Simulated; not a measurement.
## H_O in MgO (Fm-3m): charge-transition levels and formation energies

Charge states of H_O in MgO (Fm-3m), set against the band edges. Model: a cell of 54 host atoms with 1 O taken out and 1 H put in.

Method: place-levels on r2SCAN runs: charge-transition levels and formation energies with image-charge correction and potential alignment at the atomic sites.

**What experiment says.**

For MgO, rocksalt (bulk crystal), “Electronic structure of alkaline earth and post-transition metal oxides” (2009, arxiv:0908.1581) quotes earlier work: band gap (literature experimental gap) 7.83 eV [Literature value based on experiment; other listed experimental values range from 7.7 to …].

## (1) The starting structure

The cell holds 54 atoms: 27 Mg, 26 O and 1 H. Cell: a = 8.919 Å, b = 8.919 Å, c = 8.919 Å, α = 60.0°, β = 60.0°, γ = 60.0°. It derives from MgO (space group Fm-3m). Nearest the centre at fractional (0.500, 0.500, 0.500): H28 at 0.00 Å, Mg51 at 2.10 Å, Mg47 at 2.10 Å, Mg35 at 2.10 Å, Mg45 at 2.10 Å, Mg29 at 2.10 Å, Mg33 at 2.10 Å, O26 at 2.97 Å.

Coordinates:

```xyz
54
Lattice="0.0000 6.3066 6.3066 6.3066 0.0000 6.3066 6.3066 6.3066 0.0000" Properties=species:S:1:pos:R:3 pbc="T T T"
Mg    0.0000    0.0000    0.0000
O     2.1022    2.1022    2.1022
Mg    2.1022    2.1022    0.0000
O     4.2044    4.2044    2.1022
Mg    4.2044    4.2044    0.0000
O     6.3066    6.3066    2.1022
Mg    2.1022    0.0000    2.1022
O     4.2044    2.1022    4.2044
Mg    4.2044    2.1022    2.1022
O     6.3066    4.2044    4.2044
Mg    6.3066    4.2044    2.1022
O     8.4088    6.3066    4.2044
Mg    4.2044    0.0000    4.2044
O     6.3066    2.1022    6.3066
Mg    6.3066    2.1022    4.2044
O     8.4088    4.2044    6.3066
Mg    8.4088    4.2044    4.2044
O    10.5110    6.3066    6.3066
Mg    0.0000    2.1022    2.1022
O     2.1022    4.2044    4.2044
Mg    2.1022    4.2044    2.1022
O     4.2044    6.3066    4.2044
Mg    4.2044    6.3066    2.1022
O     6.3066    8.4088    4.2044
Mg    2.1022    2.1022    4.2044
O     4.2044    4.2044    6.3066
Mg    4.2044    4.2044    4.2044
H     6.3066    6.3066    6.3066
Mg    6.3066    6.3066    4.2044
O     8.4088    8.4088    6.3066
Mg    4.2044    2.1022    6.3066
O     6.3066    4.2044    8.4088
Mg    6.3066    4.2044    6.3066
O     8.4088    6.3066    8.4088
Mg    8.4088    6.3066    6.3066
O    10.5110    8.4088    8.4088
Mg    0.0000    4.2044    4.2044
O     2.1022    6.3066    6.3066
Mg    2.1022    6.3066    4.2044
O     4.2044    8.4088    6.3066
Mg    4.2044    8.4088    4.2044
O     6.3066   10.5110    6.3066
Mg    2.1022    4.2044    6.3066
O     4.2044    6.3066    8.4088
Mg    4.2044    6.3066    6.3066
O     6.3066    8.4088    8.4088
Mg    6.3066    8.4088    6.3066
O     8.4088   10.5110    8.4088
Mg    4.2044    4.2044    8.4088
O     6.3066    6.3066   10.5110
Mg    6.3066    6.3066    8.4088
O     8.4088    8.4088   10.5110
Mg    8.4088    8.4088    8.4088
O    10.5110   10.5110   10.5110
```

Known beforehand: the electronic dielectric constant, 3.23, and the static one, 10.09, from a response run on this crystal (DFPT, PBEsol) at that run's own cell.

The cell's shortest repeat is 8.9 Å.

## (2) What was run first

A transition level is the Fermi level at which two charge states cost the same, so each charge needs its own total energy, at its own relaxed structure.

Random displacements of about 0.05 Å break the site symmetry at the start, so that the relaxation can reach a distorted minimum if there is one. Forces are taken at one point at (¼, ¼, ¼). The cell holds 1 electron more than the neutral one, with a uniform background that keeps it neutral on the whole.

The sampling was tested on the host first: at the k-points planned (1x1x1 shifted 0.25 0.25 0.25) its energy lies 0.020 eV an atom from the dense-mesh value, under the bound of 0.02 eV set for this test; that bounds the host's error, not the defect's.

One of the inputs; charge, spin and start change from state to state.

qm1.relax/input.yaml

```yaml
crystal:
  lattice:
    - [0.0, 2.10219755, 2.10219755]
    - [2.10219755, 0.0, 2.10219755]
    - [2.10219755, 2.10219755, 0.0]
  atoms:
    - { symbol: Mg, position: [0.0, 0.0, 0.0] }
    - { symbol: O, position: [0.5, 0.5, 0.5] }
  supercell: [3, 3, 3]
  defects: [{ substitution: { at: 27, symbol: H } }]
total_charge: -1
basis:
  ecutwfc: 500
  xc_grid: 2
hamiltonian:
  xc: r2scan
kpoints:
  mp_grid: { grid: [1, 1, 1], shift: [0.25, 0.25, 0.25] }
scf:
  occupations: { method: fixed }
  max_iter: 60
output:
  forces: true
  charged_corrections: { epsilon: 3.23, static_epsilon: 10.09 }
relax:
  f_tol: 0.02
  max_steps: 80
  random_displacement: { amplitude: 0.05, seed: 9508 }
checkpoint:
  write: "../qm1.relax.run"
  compress: false
  write_wavefunctions: true
  write_every: 100000
```

Command:

```bash
$ dft run input.yaml --threads 4 --pin off --max-ram 7536MiB --backend cpu --events-out ev --progress --plain --runs-dir out
```

Defect states can disperse in a cell of this size, so the energy is taken again at a 2×2×2 shifted mesh, on the relaxed structure.

The run of this state that the levels use, under r2SCAN:

qm1.point/input.yaml

```yaml
crystal:
  checkpoint: "../qm1.relax.run"
  host: checkpoint
total_charge: -1
basis:
  ecutwfc: 500
  xc_grid: 2
hamiltonian:
  xc: r2scan
kpoints:
  mp_grid: { grid: [2, 2, 2], shift: [0.5, 0.5, 0.5] }
scf:
  occupations: { method: fermi_dirac, width: 0.01 }
  max_iter: 60
output:
  forces: true
  eigenvalues: true
  charged_corrections:
    epsilon: 3.23
    static_epsilon: 10.09
    defect_position: [0.5, 0.5, 0.5]
  eigenstates: { localisation: true }
  populations: true
  band_densities: [{ bands: [v1, v1] }, { bands: [c1, c1] }]
  write_density: true
  write_potential: true
  volumetric_format: npy
checkpoint:
  read: "../qm1.relax.run"
  write: "../qm1.point.run"
  compress: false
  write_wavefunctions: false
  write_every: 100000
```

Relaxations under r2SCAN at one point at (¼, ¼, ¼); times on 4 threads of Arm Neoverse V1, shared host:

```csv
charge,moment (μB),occupations,outcome,steps,largest displacement against the far atoms (Å),time
−1,0,fixed,converged,14,1.51,2.3 min
0,1,fixed,converged,9,0.59,4.2 min
+1,0,fixed,converged,4,0.10,67 s
+2,1,fixed,converged,6,0.09,3.8 min
```

Single points under r2SCAN at a 2×2×2 shifted mesh; times on 4 threads of Arm Neoverse V1, shared host:

```csv
charge,moment (μB),occupations,outcome,time
−1,0,fermi-dirac,converged,70 s
0,1,fermi-dirac,converged,2.7 min
+1,0,fermi-dirac,converged,68 s
+2,1,fermi-dirac,converged,3 min
```

Distances (Å) from H28 to the nearest atoms after relaxation with r2SCAN:

```csv
charge,moment (μB),1.,2.,3.,4.,5.,6.
−1,0,Mg 1.73,Mg 1.73,Mg 1.73,Mg 2.02,O 2.12,O 2.12
0,1,Mg 1.87,Mg 1.88,Mg 1.88,O 2.54,Mg 2.55,O 2.55
+1,0,Mg 2.20,Mg 2.20,Mg 2.20,Mg 2.20,Mg 2.20,Mg 2.20
+2,1,Mg 2.19,Mg 2.19,Mg 2.19,Mg 2.19,Mg 2.19,Mg 2.19
```

## (3) Placing the levels, r2SCAN

A charged cell interacts with its images and the background, and its potential has another zero than the host's. place-levels removes the first by a point-charge model, screened by the static dielectric constant since the ions have relaxed around the charge, and the second by comparing potentials at atoms far from the defect.

The host is a run of the defect-free crystal in the same cutoffs, grids and k-points, so that basis and sampling errors cancel in part in the differences. The host is run in a cell of 2 atoms on a matching mesh. Its band edges are searched through the zone by a band path, so the gap is smaller than, or equal to, that on the mesh. Chemical potentials are energies per atom of O (O2 molecule) and H (H2 molecule), run with the same functional and cutoff.

levels.point.yaml

```yaml
host:
  run: host.point.run
states: [qm1.point.run, q0_M1.point.run, qp1.point.run, qp2_M1.point.run]
geometry_from:
  qm1.point.run: qm1.relax.run
  q0_M1.point.run: q0_M1.relax.run
  qp1.point.run: qp1.relax.run
  qp2_M1.point.run: qp2_M1.relax.run
chemical_potentials:
  O:
    energy: -565.983079
    dataset: "<sha256 of the dataset>"
  H:
    energy: -15.945667
    dataset: "<sha256 of the dataset>"
epsilon: 3.23
static_epsilon: 10.09
vertical:
  - { from: qm1.point.run, to: qm1.point_neutral.run }
  - { from: qp1.point.run, to: qp1.point_neutral.run }
  - { from: qp2_M1.point.run, to: qp2_M1.point_neutral.run }
```

Command:

```bash
$ dft place-levels levels.point.yaml -- --threads 4 --pin off --max-ram 7536MiB
```

Numbers of over 12 decimals in the logs are rounded to 6 here.

The log of the run:

```text
[... repeated set-up lines and file paths are left out, and long positions are rounded to six places ...]
(+2/+1) 0.000 eV above the valence edge (-0.690 eV without the band-filling correction), 5.684 eV under the conduction edge
(+1/0) 5.867 eV above the valence edge, in the conduction band
(0/-1) 5.959 eV above the valence edge, in the conduction band
formation energy of charge +2: +2.654 eV with the Fermi level at the valence edge
formation energy of charge +1: +2.654 eV with the Fermi level at the valence edge
formation energy of charge 0: +8.520 eV with the Fermi level at the valence edge
formation energy of charge -1: +14.479 eV with the Fermi level at the valence edge
vertical -1 to 0: no energy, since no alignment is typed
  the change from vertical[0].from (qm1.point.run) to vertical[0].to (qm1.point_neutral.run): by its potential at epsilon 3.23 it stands at 0.506 0.505 0.506, with an rms radius of about 1.1 Å (0.6 0.6 0.6 Å across the planes of the cell's vectors); [...]
vertical +1 to 0: no energy, since no alignment is typed
  the change from vertical[1].from (qp1.point.run) to vertical[1].to (qp1.point_neutral.run): by its potential at epsilon 3.23 it stands at 0.500 0.500 0.500, with an rms radius of about 3.3 Å (1.9 1.9 1.9 Å across the planes of the cell's vectors); [...]
vertical +2 to 0: no energy, since no alignment is typed
  the change from vertical[2].from (qp2_M1.point.run) to vertical[2].to (qp2_M1.point_neutral.run): by its potential at epsilon 3.23 it stands at 0.499 0.501 0.499, with an rms radius of about 4.4 Å (2.6 2.5 2.6 Å across the planes of the cell's vectors); [...]
  edges by r2scan, gap 5.684 eV; the host is sampled to repeats of 17.84 Å
  the defect's cells are sampled to repeats of 17.84 Å, like sampling
  charge +2: -66917.2346 eV with its correction of +0.557 eV, at epsilon 10.09, aligned at sites: -0.2403 eV, mean over 21 atomic sites at or beyond 4.46 Å from the defect at [0.5000, 0.5000, 0.5000], with +0.000000 for the charge's moments and without [...]
  states[3] (qp2_M1.point.run): levels filled in part (TS 0.005 eV): its energy is of no whole electron's
  charge +1: -66910.1391 eV with its correction of +0.135 eV, at epsilon 10.09, aligned at sites: -0.1247 eV, mean over 21 atomic sites at or beyond 4.46 Å from the defect at [0.5000, 0.5000, 0.5000], with +0.000000 for the charge's moments and without [...]
  charge 0: +0.000 eV for its dipole among its images, +0.000 omitted
  charge -1: -66882.7422 eV with its correction of +0.346 eV, at epsilon 10.09, aligned at sites: -0.0869 eV, mean over 21 atomic sites at or beyond 4.46 Å from the defect at [0.5000, 0.5000, 0.5000], with -0.000000 for the charge's moments and without [...]
  of states[3] (qp2_M1.point.run): it parts from the run at its places by a charge that spreads by about 2.6 Å along one vector (1.3 Å or more is wide), by its potential at epsilon 3.23, taken for that of held ions (one typed too small widens it), where the [...]
  of states[2] (qp1.point.run): it parts from the run at its places by a charge that spreads by about 1.9 Å along one vector (1.3 Å or more is wide), by its potential at epsilon 3.23, taken for that of held ions (one typed too small widens it), where the cell [...]
  of states[1] (q0_M1.point.run): its alignment with the host at atomic sites is doubtful: the cell is too small to show whether the defect's potential has decayed: take a larger one; stability_check_not_made
  of states[0] (qm1.point.run): its alignment with the host at atomic sites is doubtful: the cell is too small to show whether the defect's potential has decayed: take a larger one
  of vertical[0].to (qm1.point_neutral.run): stability_check_not_made
  of vertical[1].from (qp1.point.run): it parts from the run at its places by a charge that spreads by about 1.9 Å along one vector (1.3 Å or more is wide), by its potential at epsilon 3.23, taken for that of held ions (one typed too small widens it), where [...]
  of vertical[1].to (qp1.point_neutral.run): its moments are held at its close (magnetization.spin_locking), by a field of 0.161 eV a Bohr magneton, and its energy and levels are of the state that this holds: a run that lets them go can end lower; [...]
  vertical[2].from (qp2_M1.point.run): levels filled in part (TS 0.005 eV): its energy is of no whole electron's
  of vertical[2].from (qp2_M1.point.run): its moments are held at its close (magnetization.spin_locking), by a field of 0.013 eV a Bohr magneton, and its energy and levels are of the state that this holds: a run that lets them go can end lower; [...]
  of vertical[2].to (qp2_M1.point_neutral.run): its moments are held at its close (magnetization.spin_locking), by a field of 0.139 eV a Bohr magneton, and its energy and levels are of the state that this holds: a run that lets them go can end lower; [...]
```

Elapsed: 0.54 s, on 4 threads of Arm Neoverse V1, shared host.

Levels between the charges placed, in eV above the valence top:

```csv
,gap (eV),(+2/+1),(+1/0),(0/−1)
r2SCAN,5.68,0.00,5.87,5.96
```

Corrections by state:

```csv
charge,moment (μB),image terms and alignment (eV),band filling (eV),ε used,"over the lowest of its charge, as the program ranks them, band filling apart (eV)"
+2,1.0,0.557,-0.690,10.09,0.000
+1,0.0,0.135,-,10.09,0.000
0,1.0,0.000,-,-,0.000
−1,0.0,0.346,-,10.09,0.000
```

The charged structures listed were also run neutral, and place-levels reads from each pair, by the potential or the spins, how wide the charge is by which they differ; that can be the carrier of either run.

```csv
charge,rms radius (Å),spread where it is widest against the cell (Å),wide from (Å),reading
+2,4.4,2.60,1.26,wide
+1,3.3,1.92,1.26,wide
−1,1.1,0.64,1.26,narrow
```

The neutral runs of these pairs need not share the spin of the lowest neutral state, and very wide values only mean spread over the cell.

From the program's caveats on the states, each cut to its opening words:

- charge +2 (1 μB): it parts from the run at its places by a charge that spreads by about 2.6 Å along one vector (1.3 Å or more is wide), by its potential at epsilon 3.23, taken [...]
- charge +2 (1 μB): a band-filling correction moves a carrier to the host's band edge, which changes its energy by -0.690 eV
- charge +2 (1 μB), +1, 0 (1 μB), −1: its alignment with the host at atomic sites is doubtful: the cell is too small to show whether the defect's potential has decayed: take a larger one
- charge +2 (1 μB): its moments are held at its close (magnetization.spin_locking), by a field of 0.013 eV a Bohr magneton, and its energy and levels are of the state that this [...]
- charge +2 (1 μB), 0 (1 μB): flagged: stability check not made
- charge +1: it parts from the run at its places by a charge that spreads by about 1.9 Å along one vector (1.3 Å or more is wide), by its potential at epsilon 3.23, taken [...]

Chemical potentials of the elements' reference phases, run alike. Formation energies (elemental references), with the Fermi level at the valence top and at the conduction bottom (gap 5.68 eV):

```csv
charge,at valence top (eV),at conduction bottom (eV),correction included (eV)
+2,2.65,14.02,-0.13
+1,2.65,8.34,0.13
0,8.52,8.52,0.00
−1,14.48,8.79,0.35
```

| Fermi level (eV) | lowest formation energy (eV) |
| --- | --- |
| 0.00 | 2.65 |
| 0.52 | 3.17 |
| 1.03 | 3.69 |
| 1.55 | 4.20 |
| 2.07 | 4.72 |
| 2.58 | 5.24 |
| 3.10 | 5.76 |
| 3.62 | 6.27 |
| 4.14 | 6.79 |
| 4.65 | 7.31 |
| 5.17 | 7.82 |
| 5.68 | 8.34 |

## (4) The same at the relaxations' own k-points

The relaxations' own energies give the levels at their sampling, for comparison.

levels.relax_mesh.yaml

```yaml
host:
  run: host.relax.run
states: [qm1.relax.run, q0_M1.relax.run, qp1.relax.run, qp2_M1.relax.run]
chemical_potentials:
  O:
    energy: -565.983079
    dataset: "<sha256 of the dataset>"
  H:
    energy: -15.945667
    dataset: "<sha256 of the dataset>"
```

Command:

```bash
$ dft place-levels levels.relax_mesh.yaml -- --threads 4 --pin off --max-ram 7536MiB
```

The log of the run:

```text
(+2/+1) 0.009 eV beneath the valence edge (-0.623 eV without the band-filling correction), in the valence band
(+1/0) 5.745 eV above the valence edge, in the conduction band
(0/-1) 5.759 eV above the valence edge, in the conduction band
formation energy of charge +2: +2.448 eV with the Fermi level at the valence edge
formation energy of charge +1: +2.439 eV with the Fermi level at the valence edge
formation energy of charge 0: +8.183 eV with the Fermi level at the valence edge
formation energy of charge -1: +13.942 eV with the Fermi level at the valence edge
  edges by r2scan, gap 5.666 eV; the host is sampled to repeats of 8.92 Å
[... the lines on each state left out ...]
```

The job ended after 0.16 s (4 threads).

Levels between neighbouring charges, in eV above the valence top:

```csv
,gap (eV),(+2/+1),(+1/0),(0/−1)
"one point at (¼, ¼, ¼)",5.67,-0.01,5.74,5.76
a 2×2×2 shifted mesh,5.68,0.00,5.87,5.96
```

Going from one point at (¼, ¼, ¼) to a 2×2×2 shifted mesh moves the levels that carry no band-filling term by up to 0.20 eV and formation energies against the elements by up to 0.54 eV; band-filling terms, which differ between samplings, are in these energies.

## (5) Another choice

A choice is tested by changing it alone.

levels.try0.yaml is levels.point.yaml with these lines changed:

```diff
-epsilon: 3.23
-static_epsilon: 10.09
+epsilon: 500.0
+static_epsilon: 500.0
```

Command:

```bash
$ dft place-levels levels.try0.yaml -- --threads 4 --pin off --max-ram 7536MiB
```

The log of the run:

```text
[...]
(+1/0) 6.037 eV above the valence edge, in the conduction band; not on the lower envelope
(0/-1) 5.788 eV above the valence edge, in the conduction band; not on the lower envelope
(+1/-1) 5.913 eV above the valence edge, in the conduction band: charges between them are lowest nowhere
formation energy of charge +2: +2.483 eV with the Fermi level at the valence edge
formation energy of charge +1: +2.483 eV with the Fermi level at the valence edge
formation energy of charge 0: +8.520 eV with the Fermi level at the valence edge
formation energy of charge -1: +14.308 eV with the Fermi level at the valence edge
vertical -1 to 0: no energy, since no alignment is typed
vertical +1 to 0: no energy, since no alignment is typed
vertical +2 to 0: no energy, since no alignment is typed
  edges by r2scan, gap 5.684 eV; the host is sampled to repeats of 17.84 Å
[... the lines on each state left out ...]
```

The job ended after 0.55 s (4 threads of Arm Neoverse V1, shared host).

The change: a very large dielectric constant, which removes the point-charge term and changes the alignment.

Levels in eV above the valence top; the changed ones are not the defect's:

```csv
,gap (eV),(+2/+1),(+1/0),(0/−1)
changed,5.68,0.00,6.04,5.79
as set up,5.68,0.00,5.87,5.96
```

The largest shift is 0.17 eV, band-filling terms included.

## (6) What came out

| Item | Value |
| --- | --- |
| gap of the host | 5.68 eV (r2SCAN) |
| level (plus 2/plus 1) | 0.00 eV above the valence top (-0.69 eV above the valence top without the band-filling term) |
| level (plus 1/0) | 5.87 eV above the valence top, past the conduction bottom |
| level (0/minus 1) | 5.96 eV above the valence top, past the conduction bottom |
| lowest of the charges placed, just above the valence top (0.02 eV) | +1 |
| lowest of the charges placed, just below the conduction bottom (0.02 eV) | +1 |
| lowest formation energy at mid-gap of the charges run, elemental references | 5.50 eV |

What this shows: Of the charges placed (−1, 0, +1 and +2), +1 is the lowest from 0.02 eV above the valence top to 0.02 eV below the conduction bottom, a gap of 5.68 eV. States placed: +2 at 1 μB; +1 at 0 μB; 0 at 1 μB; −1 at 0 μB. Other spin states or structures, where not listed, weren't placed. The program finds carriers beyond a band edge of the host and adds a band-filling term at charge +2 (-0.69 eV); steps to such a charge show no bound level, and a defect level inside a band would be read the same way. At charge −1 the atom put in ends up to 1.5 Å from its starting place, so the name tells the start alone and the levels can join different sites. H is taken at its element; compounds, which aren't counted here, bound the chemical potentials and would shift these formation energies. Going from one point at (¼, ¼, ¼) to a 2×2×2 shifted mesh moves the levels that carry no band-filling term by up to 0.20 eV and formation energies against the elements by up to 0.54 eV; band-filling terms, which differ between samplings, are in these energies. The program doubts the alignment of potentials for at least one state, a sign that the cell is small. Limits: the images are only 8.9 Å apart; r2SCAN makes the gap too small and tends to spread out bound carriers; where a gas molecule sets a chemical potential or the host's formation energy, its binding is uncorrected; force components of up to 0.13 eV/Å remain in a run at the final settings.

Comparison with the measured values:

```
                             quantity  measured           r2SCAN
band gap (least gap of the host) (eV)      7.83  5.68 (-2.15 eV)
```

Measured values from arxiv:0908.1581 (2009).

Verdict: The band gap is off by -2.15 eV: a clear miss. Local and semilocal functionals usually give gaps below the measured ones. Zero-point and thermal motion shift the measured gap.

[Logs are printed without paths, hosts, clocks, repeated set-up lines and the standing remarks that a program may print on its own settings, such as how far it seeks lower states.]

[Hosts, paths, dates, database ids (printed as entryN), source tags and the programs' standing remarks are cut or masked in the printed files.]

[Where a table of states has a column of steps, it counts the stored structures, which are thinned; the runs took as many ionic steps or more.]

[A defect's name tells the site on which it was built; relaxed atoms can leave that site.]

[For some hosts the program warned that the k-mesh of the response run may be too coarse for force constants and the static dielectric constant; such warnings are not shown here.]
